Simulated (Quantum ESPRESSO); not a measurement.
## Ca2Si: electronic free energy of the static lattice less the lowest against volume, fitted and tested on a withheld row

System: Ca2Si, 2 Ca and 1 Si in the cell, space group Fm-3m. From the study “Ca2Si (Fm-3m): zone-centre phonons”.

Method: DFT LDA, scalar-relativistic, plane waves, PseudoDojo norm-conserving pseudopotentials (Quantum ESPRESSO 7.5). Settings shared by all rows: cutoff 79 Ry, 8×8×8 k-mesh, fixed occupations, SCF threshold 1.00e-12 Ry. The structure comes from a database and need not be the phase that is stable at ambient conditions.

Each row is one run; the cell is scaled evenly and the fractional positions agree within 0.0002.

Results; the value marked ? is withheld (times on 4 MPI ranks of Intel Xeon Platinum 8488C (Sapphire Rapids), shared host):

```csv
volume (Å³/atom),electronic free energy of the static lattice less the lowest (meV/atom),time
26.857,14.85,19 s
27.714,3.53,19 s
28.571,0.00,19 s
29.428,?,20 s
30.285,12.22,19 s
```

Q: Fit the rows given and predict the electronic free energy of the static lattice less the lowest at volume = 29.428 Å³/atom.

**Law.** Energy against volume follows the Birch–Murnaghan form, which is a polynomial in the Eulerian strain: second order (which fixes B′ at 4), a parabola in t = (V/28.571)^(−2/3) − 1. In symbols, E = c0 + c1 t + c2 t², with electronic free energy of the static lattice less the lowest in meV/atom.

**Fit.** Least squares on 4 rows gives c0 = 0.006991, c1 = -0.81342 and c2 = 8393.13.

```csv
volume (Å³/atom),t,computed,fit,computed − fit
26.857,0.042106,14.85,14.853,-0.003
27.714,0.020511,3.53,3.521,0.009
28.571,0,0.00,0.007,-0.007
30.285,-0.038096,12.22,12.219,0.001
```

The slope vanishes at t = 4.85e-5, so the minimum lies at V = 28.571 × (1 + t)^(−3/2) = 28.57 Å³/atom. There B = V d²E/dV² = (4/9)(1 + t)² (d²E/dt²) / V = 41.8 GPa.

**Prediction.** At volume = 29.428 Å³/atom, t = -0.01951, so the law predicts 3.218 meV/atom. The computed value is 3.20 meV/atom, 0.018 below the prediction. The row lies between fitted rows, so this is an interpolation.

[Host names and launcher messages were left out of these logs when they were recorded.]

[Logs are printed without paths, hosts, clocks, repeated set-up lines and the standing remarks that a program may print on its own settings, such as how far it seeks lower states.]

[Hosts, paths, dates, database ids (printed as entryN), source tags and the programs' standing remarks are cut or masked in the printed files.]
